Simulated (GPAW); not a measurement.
# Core-hole calculation of the Ag L₃ edge in TiAg (P4/mmm)

What does one-electron theory with a core hole give for the Ag L₃ edge of TiAg (P4/mmm)?

Method: X-ray absorption from dipole matrix elements to empty bands, plane-wave PAW PBE, in GPAW 26.7.0.

**1. The starting structure**

Symmetry: P4/mmm, No. 123, tetragonal system. Conventional cell: a = 2.902 Å, b = 2.902 Å, c = 4.077 Å, α = 90.00°, β = 90.00°, γ = 90.00°. Nearest to Ag lie 8 Ti at 2.89 Å and 4 Ag at 2.90 Å. Nearest to Ti lie 8 Ag at 2.89 Å and 4 Ti at 2.90 Å. Farther neighbours are not listed.

Coordinates:

```xyz
2
Lattice="2.9020 0.0000 0.0000 0.0000 2.9020 0.0000 0.0000 0.0000 4.0770" Properties=species:S:1:pos:R:3 pbc="T T T"
Ag    0.0000    0.0000    0.0000
Ti    1.4510    1.4510    2.0385
```

**2. Ground state of the crystal**

The ground state comes first: it tells whether the system has a gap, which decides how the excited electron is treated.

Input file scf.py:

```python
import numpy as np
from ase import Atoms
from ase.parallel import parprint, paropen
from gpaw import GPAW, PW, FermiDirac, Mixer, MixerDif, setup_paths
from gpaw.test import gen
setup_paths.insert(0, '.')
gen('Ag', name='nch2p', xcname='PBE', corehole=(2, 1, 0), write_xml=True)
from gpaw.mpi import world
world.barrier()

atoms = Atoms('AgTi',
    cell=[[2.902, 0, 0],
     [0, 2.902, 0],
     [0, 0, 4.077]],
    scaled_positions=[[0, 0, 0],
     [0.5, 0.5, 0.5]],
    pbc=True)
atoms.calc = calc = GPAW(legacy_gpaw=True, mode=PW(430), xc='PBE', setups={0: 'nch2p'},
    kpts={'size': (9, 9, 6), 'gamma': True}, occupations=FermiDirac(0.05),
    charge=0, mixer=Mixer(0.1, 5, 50), maxiter=150,
    convergence={'density': 0.0001}, txt='scf.txt')
energy = atoms.get_potential_energy() + calc.get_reference_energy()
ef = calc.get_fermi_level()
out = dict(energy=energy, fermi=ef, forces=atoms.get_forces().tolist())
parprint(f'all-electron energy {energy:.4f} eV, Fermi level {ef:.4f} eV')
ev = np.array([[calc.get_eigenvalues(k, s) for k in range(len(calc.get_ibz_k_points()))] for s in range(calc.get_number_of_spins())])
out['homo'], out['lumo'], out['counts'] = ev[ev < ef].max(), ev[ev > ef].min(), sorted(set((ev < ef).sum((0, 2)).tolist()))
out['filled'] = (ev[:, 0] < ef).sum(1).tolist()
import json
with paropen('out.json', 'w') as f:
    json.dump(out, f)
```

Started as:

```bash
$ OMP_NUM_THREADS=1 mpirun -n 4 gpaw python scf.py
```

Numbers of over 12 decimals in the logs are rounded to 6 here.

The program printed:

```text
Input parameters:
  convergence: {density: 0.0001}
  kpts: {gamma: True,
         size: (9, 9, 6)}
  maxiter: 150
  mixer: {backend: pulay,
          beta: 0.1,
          method: separate,
          nmaxold: 5,
          weight: 50}
  mode: {ecut: 430.0,
         name: pw}
  occupations: {fixmagmom: False,
                name: fermi-dirac,
                width: 0.05}
  setups: {0: nch2p}
  xc: PBE

Initialize ...

[... PAW data sets ...]

Reference energy: -167821.841933  # eV

Spin-paired calculation

[... convergence settings ...]
Symmetries present (total): 16
  [... symmetry matrices ...]

486 k-points: 9 x 9 x 6 Monkhorst-Pack grid + [0.000000,0.000000,1/12]
60 k-points in the irreducible part of the Brillouin zone
       k-points in crystal coordinates                weights
   0:     0.00000000    0.00000000    0.00000000          1/486
   1:     0.00000000    0.00000000    0.16666667          2/486
   2:     0.00000000    0.00000000    0.33333333          2/486
   3:     0.00000000    0.00000000    0.50000000          1/486
   4:     0.11111111    0.00000000    0.00000000          4/486
   5:     0.11111111    0.00000000    0.16666667          8/486
   6:     0.11111111    0.00000000    0.33333333          8/486
   7:     0.11111111    0.00000000    0.50000000          4/486
   8:     0.11111111    0.11111111    0.00000000          4/486
   9:     0.11111111    0.11111111    0.16666667          8/486
          ...
  59:     0.44444444    0.44444444    0.50000000          4/486

Wave functions: Plane wave expansion
  Cutoff energy: 430.000 eV
  Number of coefficients (min, max): 673, 710
  Pulay-stress correction: 0.000000 eV/Ang^3 (de/decut=0.000000)
  Using FFTW library
  Wavefunction extrapolation:
    Improved wavefunction reuse through dual PAW basis

Occupation numbers: Fermi-Dirac:
  width: 0.0500  # eV

Eigensolver
   Davidson(niter=2)

Densities:
  Coarse grid: 14*14*20 grid
  Fine grid: 28*28*40 grid
  Total Charge: 0.000000

Density mixing:
  Method: separate
  Backend: pulay
  Linear mixing parameter: 0.1
  old densities: 5
  Width of damping distribution: 1.1
  Damping of long wavelength oscillations: 50

[... Hamiltonian set-up ...]
Number of atoms: 2
Number of atomic orbitals: 25
Number of bands in calculation: 22
Number of valence electrons: 29
Bands to converge: occupied

... initialized

Initializing position-dependent things.

Density initialized from atomic densities
Creating initial wave functions:
  22 bands from LCAO basis set

Positions:
   0 Ag     0.000000    0.000000    0.000000    ( 0.0000,  0.0000,  0.0000)
   1 Ti     1.451000    1.451000    2.038500    ( 0.0000,  0.0000,  0.0000)

Unit cell:
           periodic     x           y           z      points  spacing
  1. axis:    yes    2.902000    0.000000    0.000000    14     0.2073
  2. axis:    yes    0.000000    2.902000    0.000000    14     0.2073
  3. axis:    yes    0.000000    0.000000    4.077000    20     0.2039

  Lengths:   2.902000   2.902000   4.077000
  Angles:   90.000000  90.000000  90.000000

Effective grid spacing dv^(1/3) = 0.2061

iter:   1   -10.995849
iter:   2    -9.759349   -1.49  -1.29
iter:   3    -9.399864   -2.06  -1.46
iter:   4    -9.318128   -2.24  -1.69
iter:   5    -9.319256   -3.07  -2.01
iter:   6    -9.308230c  -3.10  -2.05
iter:   7    -9.304859c  -4.34  -2.70
iter:   8    -9.302762c  -3.87  -2.75
iter:   9    -9.302284c  -4.35  -3.15
iter:  10    -9.302214c  -5.10  -3.26
iter:  11    -9.302217c  -6.19  -3.72
iter:  12    -9.302215c  -6.50  -3.77
iter:  13    -9.302219c  -6.80  -3.89
iter:  14    -9.302215c  -7.26  -4.12c
iter:  15    -9.302212c  -7.99c -4.66c

Converged after 15 iterations.

Dipole moment: (-0.000000, -0.000000, -0.000000) |e|*Ang

Energy contributions relative to reference atoms: (reference = -167821.841933)

Kinetic:         -1.350802
Potential:       -0.627615
External:        +0.000000
XC:              -7.587945
Entropy (-ST):   -0.023804
Local:           +0.276052
SIC:             +0.000000
--------------------------
Free energy:     -9.314114
Extrapolated:    -9.302212

Showing only first 2 kpts
 Kpt  Band  Eigenvalues  Occupancy
  0    12      4.76835    2.00000
  0    13      8.09675    1.99992
  0    14      8.52504    1.66042
  0    15     10.60696    0.00000

  1    12      4.77311    2.00000
  1    13      7.93038    2.00000
  1    14      8.02372    1.99998
  1    15     10.05007    0.00000

Fermi level: 8.60439

No gap
No difference between direct/indirect transitions

Forces in eV/Ang:
  0 Ag    0.00000    0.00000    0.00000
  1 Ti   -0.00000   -0.00000    0.00000
Scalar-relativistic atomic PBE calculation for Ag (Silver, Z=47)
Core hole in 2p state (2p occupation: 6.0)
750 radial gridpoints.
|------------------------------------------------|
|------------------------------------------------|
[... the atom generator's iteration count ...]

Energy contributions:
-------------------------
Kinetic:    +5516.585428
XC:          -149.054870
Potential: -10681.402756
-------------------------
Total:      -5313.872198

state      eigenvalue         ekin         rmax
-----------------------------------------------
1s^2.0 :  -929.931437  1181.756001        0.020
2s^2.0 :  -136.960318   243.408715        0.114
2p^6.0 :  -122.941722   232.206907        0.091
3s^2.0 :   -25.108716    67.610154        0.333
3p^6.0 :   -20.489345    62.715017        0.326
3d^10.0:   -13.174509    56.521016        0.274
4s^2.0 :    -3.489907    16.935971        0.823
4p^6.0 :    -2.152673    14.016611        0.877
4d^10.0:    -0.273619     7.693381        1.036
5s^1.0 :    -0.161719     1.388560        2.503
5p^0.0 :    -0.027117     0.431615        3.860
-----------------------------------------------
(units: Bohr and Hartree)

Generating PAW setup
Kinetic energy of the core from tauc = 5489.147069118633
Cutoffs:
rc(s)=2.430
rc(p)=2.510
rc(d)=2.230
rc(vbar)=2.460
rc(comp)=2.370
rc(nct)=2.510

Kinetic energy of the core states: 5354.163393
Charge: 0.0
Core electrons: 30.0
Valence electrons: 17.0
Pseudo-core charge: 0.068819
Shape function alpha=1.780
Pseudo-electron charge 6.150560
state    eigenvalue         norm
--------------------------------
5s(1) :    -0.161719     1.050490
*s    :     0.838281
4p(6) :    -2.152673     0.097467
5p(0) :    -0.027117     1.000444
4d(10):    -0.273619     0.444645
*d    :     0.726381
--------------------------------

Diagonalizing with gridspacing h=0.050

state   all-electron     PAW
-------------------------------
5s:      -0.161719    -0.161848
4p:      -2.152673    -2.153187
4d:      -0.273619    -0.274436
*f:                    0.069174
-------------------------------
all-electron energy -167831.1441 eV, Fermi level 8.6044 eV
```

Wall time 14 s (4 MPI ranks of Arm Neoverse N1, shared host); peak memory 0.17 GiB.

The mesh shows no gap, so the system is treated as a metal and the core electron is put at the Fermi level (neutral cell).

**3. Spectrum without a core hole, Ag atom 1**

Without a hole the spectrum is the empty density of states of the right symmetry on the absorber, weighted by matrix elements. It needs only the small cell and serves as the baseline. The data set with a hole of occupation 0 only carries the core orbital.

The absorber has 8 Ti at 2.89 Å and 4 Ag at 2.90 Å (cuboctahedral, site symmetry 4/mmm).

Input file xas.py:

```python
import numpy as np
from ase import Atoms
from ase.parallel import parprint, paropen
from gpaw import GPAW, PW, FermiDirac, Mixer, MixerDif, setup_paths
from gpaw.test import gen
setup_paths.insert(0, '.')
gen('Ag', name='nch2p', xcname='PBE', corehole=(2, 1, 0), write_xml=True)
from gpaw.mpi import world
world.barrier()

atoms = Atoms('AgTi',
    cell=[[2.902, 0, 0],
     [0, 2.902, 0],
     [0, 0, 4.077]],
    scaled_positions=[[0, 0, 0],
     [0.5, 0.5, 0.5]],
    pbc=True)
atoms.calc = calc = GPAW(legacy_gpaw=True, mode=PW(430), xc='PBE', setups={0: 'nch2p'},
    kpts={'size': (12, 12, 8), 'gamma': True}, occupations=FermiDirac(0.1),
    charge=0, mixer=Mixer(0.1, 5, 50), maxiter=150,
    convergence={'density': 0.0001}, txt='scf.txt')
energy = atoms.get_potential_energy() + calc.get_reference_energy()
ef = calc.get_fermi_level()
out = dict(energy=energy, fermi=ef, forces=atoms.get_forces().tolist())
parprint(f'all-electron energy {energy:.4f} eV, Fermi level {ef:.4f} eV')
ev = np.array([[calc.get_eigenvalues(k, s) for k in range(len(calc.get_ibz_k_points()))] for s in range(calc.get_number_of_spins())])
out['homo'], out['lumo'], out['counts'] = ev[ev < ef].max(), ev[ev > ef].min(), sorted(set((ev < ef).sum((0, 2)).tolist()))
out['filled'] = (ev[:, 0] < ef).sum(1).tolist()

from ase.units import Ha
from gpaw.xas import dipole_matrix_elements
nb = int(calc.get_number_of_electrons() / 2) + 29
top = nb
nscf = calc.fixed_density(kpts={'size': (9, 9, 6), 'gamma': True},
    convergence={'eigenstates': 1.0}, txt='nscf.txt')
nscf.diagonalize_full_hamiltonian(nbands=nb)
cell = atoms.cell.array
ops = [cell.T @ U.T @ np.linalg.inv(cell.T) for U in nscf.wfs.kd.symmetry.op_scc]
E = np.arange(-25, 34, 0.1)
fwhm = np.interp(E, [4, 25], [2.4, 3.5])
Y, X, zero, highest = 0, 0, 1e9, 1e9
for spin in range(nscf.get_number_of_spins()):
    wfs = nscf.wfs
    A = dipole_matrix_elements(wfs.setups[0])
    eps = np.zeros((wfs.kd.nibzkpts, nb))
    d = np.zeros((3, A.shape[1], wfs.kd.nibzkpts, nb), complex)
    for kpt in wfs.kpt_u:
        if kpt.s == spin and 0 in kpt.P_ani:
            eps[kpt.k] = kpt.eps_n * Ha
            d[:, :, kpt.k] = (kpt.weight * wfs.nspins / 2) ** 0.5 * np.inner(A, kpt.P_ani[0])
    world.sum(eps)
    world.sum(d)
    T = np.einsum('amkn,bmkn->abkn', d, d.conj()).real
    T = sum(np.einsum('ai,ijkn,bj->abkn', R, T, R) for R in ops) / len(ops)
    empty = eps > ef
    zero, highest = min(zero, eps[empty].min()), min(highest, eps[:, top - 1].min())
    lines = [(eps, T, empty)] if spin == 0 else lines + [(eps, T, empty)]
for eps, T, empty in lines:
    f = np.einsum('aakn->akn', T).reshape(3, -1)
    x = eps.ravel() - zero
    w = np.interp(x, E, fwhm) / 2.35482
    g = np.exp(-0.5 * ((E[:, None] - x) / w) ** 2) / (w * (2 * np.pi) ** 0.5)
    Y = Y + (f * empty.ravel()) @ g.T
    X = X + (f * ~empty.ravel()) @ g.T
out.update(E=E.round(2).tolist(), xas=Y.tolist(), xes=X.tolist(), zero=zero, valid=highest - zero, nk=len(eps), nb=nb)
for i in range(0, len(E), 10):
    parprint(f'{E[i]:7.2f}', *(f'{v:10.3e}' for v in Y[:, i]))
import json
with paropen('out.json', 'w') as f:
    json.dump(out, f)
```

Started as:

```bash
$ OMP_NUM_THREADS=1 mpirun -n 4 gpaw python xas.py
```

The program printed:

```text
Input parameters:
  convergence: {density: 0.0001}
  kpts: {gamma: True,
         size: (12, 12, 8)}
  maxiter: 150
  mixer: {backend: pulay,
          beta: 0.1,
          method: separate,
          nmaxold: 5,
          weight: 50}
  mode: {ecut: 430.0,
         name: pw}
  occupations: {fixmagmom: False,
                name: fermi-dirac,
                width: 0.1}
  setups: {0: nch2p}
  xc: PBE

Initialize ...

[...]
*d    :     0.726381
--------------------------------

Diagonalizing with gridspacing h=0.050

state   all-electron     PAW
-------------------------------
5s:      -0.161719    -0.161848
4p:      -2.152673    -2.153187
4d:      -0.273619    -0.274436
*f:                    0.069174
-------------------------------
all-electron energy -167831.1408 eV, Fermi level 8.6487 eV
[...]
32.00  3.579e-06  3.579e-06  3.445e-06
  33.00  3.581e-06  3.581e-06  3.440e-06
[key lines of the parts left out:]
Converged after 14 iterations.
Dipole moment: (-0.000000, -0.000000, 0.000000) |e|*Ang
Free energy:     -9.348238
Fermi level: 8.64871
```

Run time: 45 s. Hardware: 4 MPI ranks; peak memory 0.24 GiB.

The Ag L₃ spectrum, Ag atom 1, no core hole (energy from the lowest empty level; intensity scaled to a mean of 1 over the first 20 eV; polarised curves are means over the symmetry-equivalent atoms):

```tsv
E (eV)	isotropic	ε ⊥ c	ε ∥ c
-2.0	0.05	0.04	0.05
-1.5	0.13	0.13	0.14
-1.0	0.30	0.29	0.33
-0.5	0.56	0.54	0.61
0.0	0.88	0.85	0.94
0.5	1.17	1.13	1.26
1.0	1.38	1.33	1.48
1.5	1.46	1.40	1.56
2.0	1.40	1.34	1.50
2.5	1.22	1.17	1.32
3.0	1.00	0.96	1.07
3.5	0.79	0.77	0.84
4.0	0.65	0.64	0.66
4.5	0.58	0.59	0.57
5.0	0.58	0.59	0.54
5.5	0.62	0.64	0.58
6.0	0.68	0.70	0.65
6.5	0.76	0.77	0.76
7.0	0.85	0.83	0.87
7.5	0.93	0.90	0.97
8.0	1.01	0.98	1.06
8.5	1.08	1.06	1.12
9.0	1.15	1.13	1.18
9.5	1.19	1.18	1.21
10.0	1.21	1.20	1.21
10.5	1.20	1.20	1.20
11.0	1.19	1.18	1.19
11.5	1.16	1.16	1.17
12.0	1.13	1.13	1.13
12.5	1.10	1.10	1.10
13.0	1.07	1.07	1.07
13.5	1.04	1.04	1.04
14.0	1.00	1.00	1.00
14.5	0.96	0.96	0.96
15.0	0.93	0.93	0.91
15.5	0.92	0.93	0.90
16.0	0.94	0.95	0.91
16.5	0.97	0.98	0.95
17.0	1.01	1.01	0.99
17.5	1.02	1.03	1.01
18.0	1.01	1.02	1.00
18.5	0.97	0.98	0.96
19.0	0.91	0.91	0.90
19.5	0.84	0.84	0.83
20.0	0.79	0.79	0.78
20.5	0.78	0.79	0.77
21.0	0.82	0.83	0.81
21.5	0.91	0.91	0.90
22.0	1.02	1.02	1.01
22.5	1.12	1.12	1.12
23.0	1.20	1.20	1.20
23.5	1.24	1.24	1.24
24.0	1.25	1.24	1.26
24.5	1.23	1.22	1.24
25.0	1.20	1.19	1.21
25.5	1.15	1.14	1.16
26.0	1.09	1.09	1.11
26.5	1.03	1.03	1.04
27.0	0.97	0.96	0.98
27.5	0.91	0.91	0.92
28.0	0.87	0.87	0.88
28.5	0.85	0.84	0.86
29.0	0.84	0.84	0.84
29.5	0.84	0.84	0.84
30.0	0.85	0.86	0.84
30.5	0.86	0.87	0.85
31.0	0.87	0.88	0.86
31.5	0.88	0.89	0.86
32.0	0.89	0.90	0.87
```

Main maxima below 30 eV (height): 1.6 eV (1.46), 10.0 eV (1.21), 17.6 eV (1.02) and 23.8 eV (1.25). At an L edge the dipole rule selects empty d and s states; the absorber's d shell is nominally full, so the onset shows only d character mixed into the empty bands.

The same matrix elements for filled bands give the Ag L₃ emission of Ag atom 1 (ground-state approximation; energy from the lowest empty level, largest value 1):

```tsv
E (eV)	emission
-24.00	0.00
-23.25	0.00
-22.50	0.00
-21.75	0.00
-21.00	0.00
-20.25	0.00
-19.50	0.00
-18.75	0.00
-18.00	0.00
-17.25	0.00
-16.50	0.00
-15.75	0.00
-15.00	0.00
-14.25	0.00
-13.50	0.00
-12.75	0.00
-12.00	0.00
-11.25	0.00
-10.50	0.00
-9.75	0.00
-9.00	0.00
-8.25	0.02
-7.50	0.11
-6.75	0.35
-6.00	0.71
-5.25	0.98
-4.50	0.91
-3.75	0.58
-3.00	0.27
-2.25	0.11
-1.50	0.07
-0.75	0.06
0.00	0.04
0.75	0.02
1.50	0.01
2.25	0.00
3.00	0.00
```

Emission maxima: -5.0 eV (1.00).

**4. Reference energy of the supercell**

The photon energy needs a difference of total energies, so the cell and mesh of the coming hole run are first run without a hole.

scf.py, as its differences from that of step 2:

```diff
@@ -10,11 +10,25 @@
 
-atoms = Atoms('AgTi',
-    cell=[[2.902, 0, 0],
-     [0, 2.902, 0],
-     [0, 0, 4.077]],
+atoms = Atoms('Ag8Ti8',
+    cell=[[5.804, 0, 4.077],
+     [0, 5.804, 4.077],
+     [-5.804, 0, 4.077]],
     scaled_positions=[[0, 0, 0],
-     [0.5, 0.5, 0.5]],
+     [0.5, 0, 0.5],
+     [0.25, 0, 0.75],
+     [0.25, 0.5, 0.25],
+     [0.75, 0, 0.25],
+     [0, 0.5, 0.5],
+     [0.75, 0.5, 0.75],
+     [0.5, 0.5, 0],
+     [0.25, 0.25, 0],
+     [0.75, 0.25, 0.5],
+     [0.5, 0.25, 0.75],
+     [0.5, 0.75, 0.25],
+     [0, 0.25, 0.25],
+     [0.25, 0.75, 0.5],
+     [0, 0.75, 0.75],
+     [0.75, 0.75, 0]],
     pbc=True)
 atoms.calc = calc = GPAW(legacy_gpaw=True, mode=PW(430), xc='PBE', setups={0: 'nch2p'},
-    kpts={'size': (9, 9, 6), 'gamma': True}, occupations=FermiDirac(0.05),
+    kpts={'size': (4, 4, 4), 'gamma': True}, occupations=FermiDirac(0.1),
     charge=0, mixer=Mixer(0.1, 5, 50), maxiter=150,
```

Started as:

```bash
$ OMP_NUM_THREADS=1 mpirun -n 4 gpaw python scf.py
```

The program printed:

```text
Input parameters:
  convergence: {density: 0.0001}
  kpts: {gamma: True,
         size: (4, 4, 4)}
  maxiter: 150
  mixer: {backend: pulay,
          beta: 0.1,
          method: separate,
          nmaxold: 5,
          weight: 50}
  mode: {ecut: 430.0,
         name: pw}
  occupations: {fixmagmom: False,
                name: fermi-dirac,
                width: 0.1}
  setups: {0: nch2p}
  xc: PBE

Initialize ...

[...]
*s    :     0.838281
4p(6) :    -2.152673     0.097467
5p(0) :    -0.027117     1.000444
4d(10):    -0.273619     0.444645
*d    :     0.726381
--------------------------------

Diagonalizing with gridspacing h=0.050

state   all-electron     PAW
-------------------------------
5s:      -0.161719    -0.161848
4p:      -2.152673    -2.153187
4d:      -0.273619    -0.274436
*f:                    0.069174
-------------------------------
all-electron energy -1342649.2075 eV, Fermi level 8.6409 eV
[key lines of the parts left out:]
Converged after 20 iterations.
Dipole moment: (0.000000, -0.000000, -0.000000) |e|*Ang
Free energy:    -74.842683
Fermi level: 8.64088
```

Run time: 5.3 min. Hardware: 4 MPI ranks; peak memory 0.43 GiB; 21 min of CPU time.

Reference energy: -1342649.208 eV with the cores included.

(Part 1 of 3 ends here.)

[Banner, clock and machine lines of the logs are left out without a mark of their own.]

[Logs are printed without paths, hosts, clocks, repeated set-up lines and the standing remarks that a program may print on its own settings, such as how far it seeks lower states.]

[Hosts, paths, dates, database ids (printed as entryN), source tags and the programs' standing remarks are cut or masked in the printed files.]

[Lists of maxima count a maximum above −3 eV only where it reaches 4 % of the highest in the window and stands out from its surroundings by 2 % of it (1.5 % where it reaches 55 %); shoulders and weaker maxima are passed over, and of the rest the first, up to two pre-edge ones and the few strongest are named.]
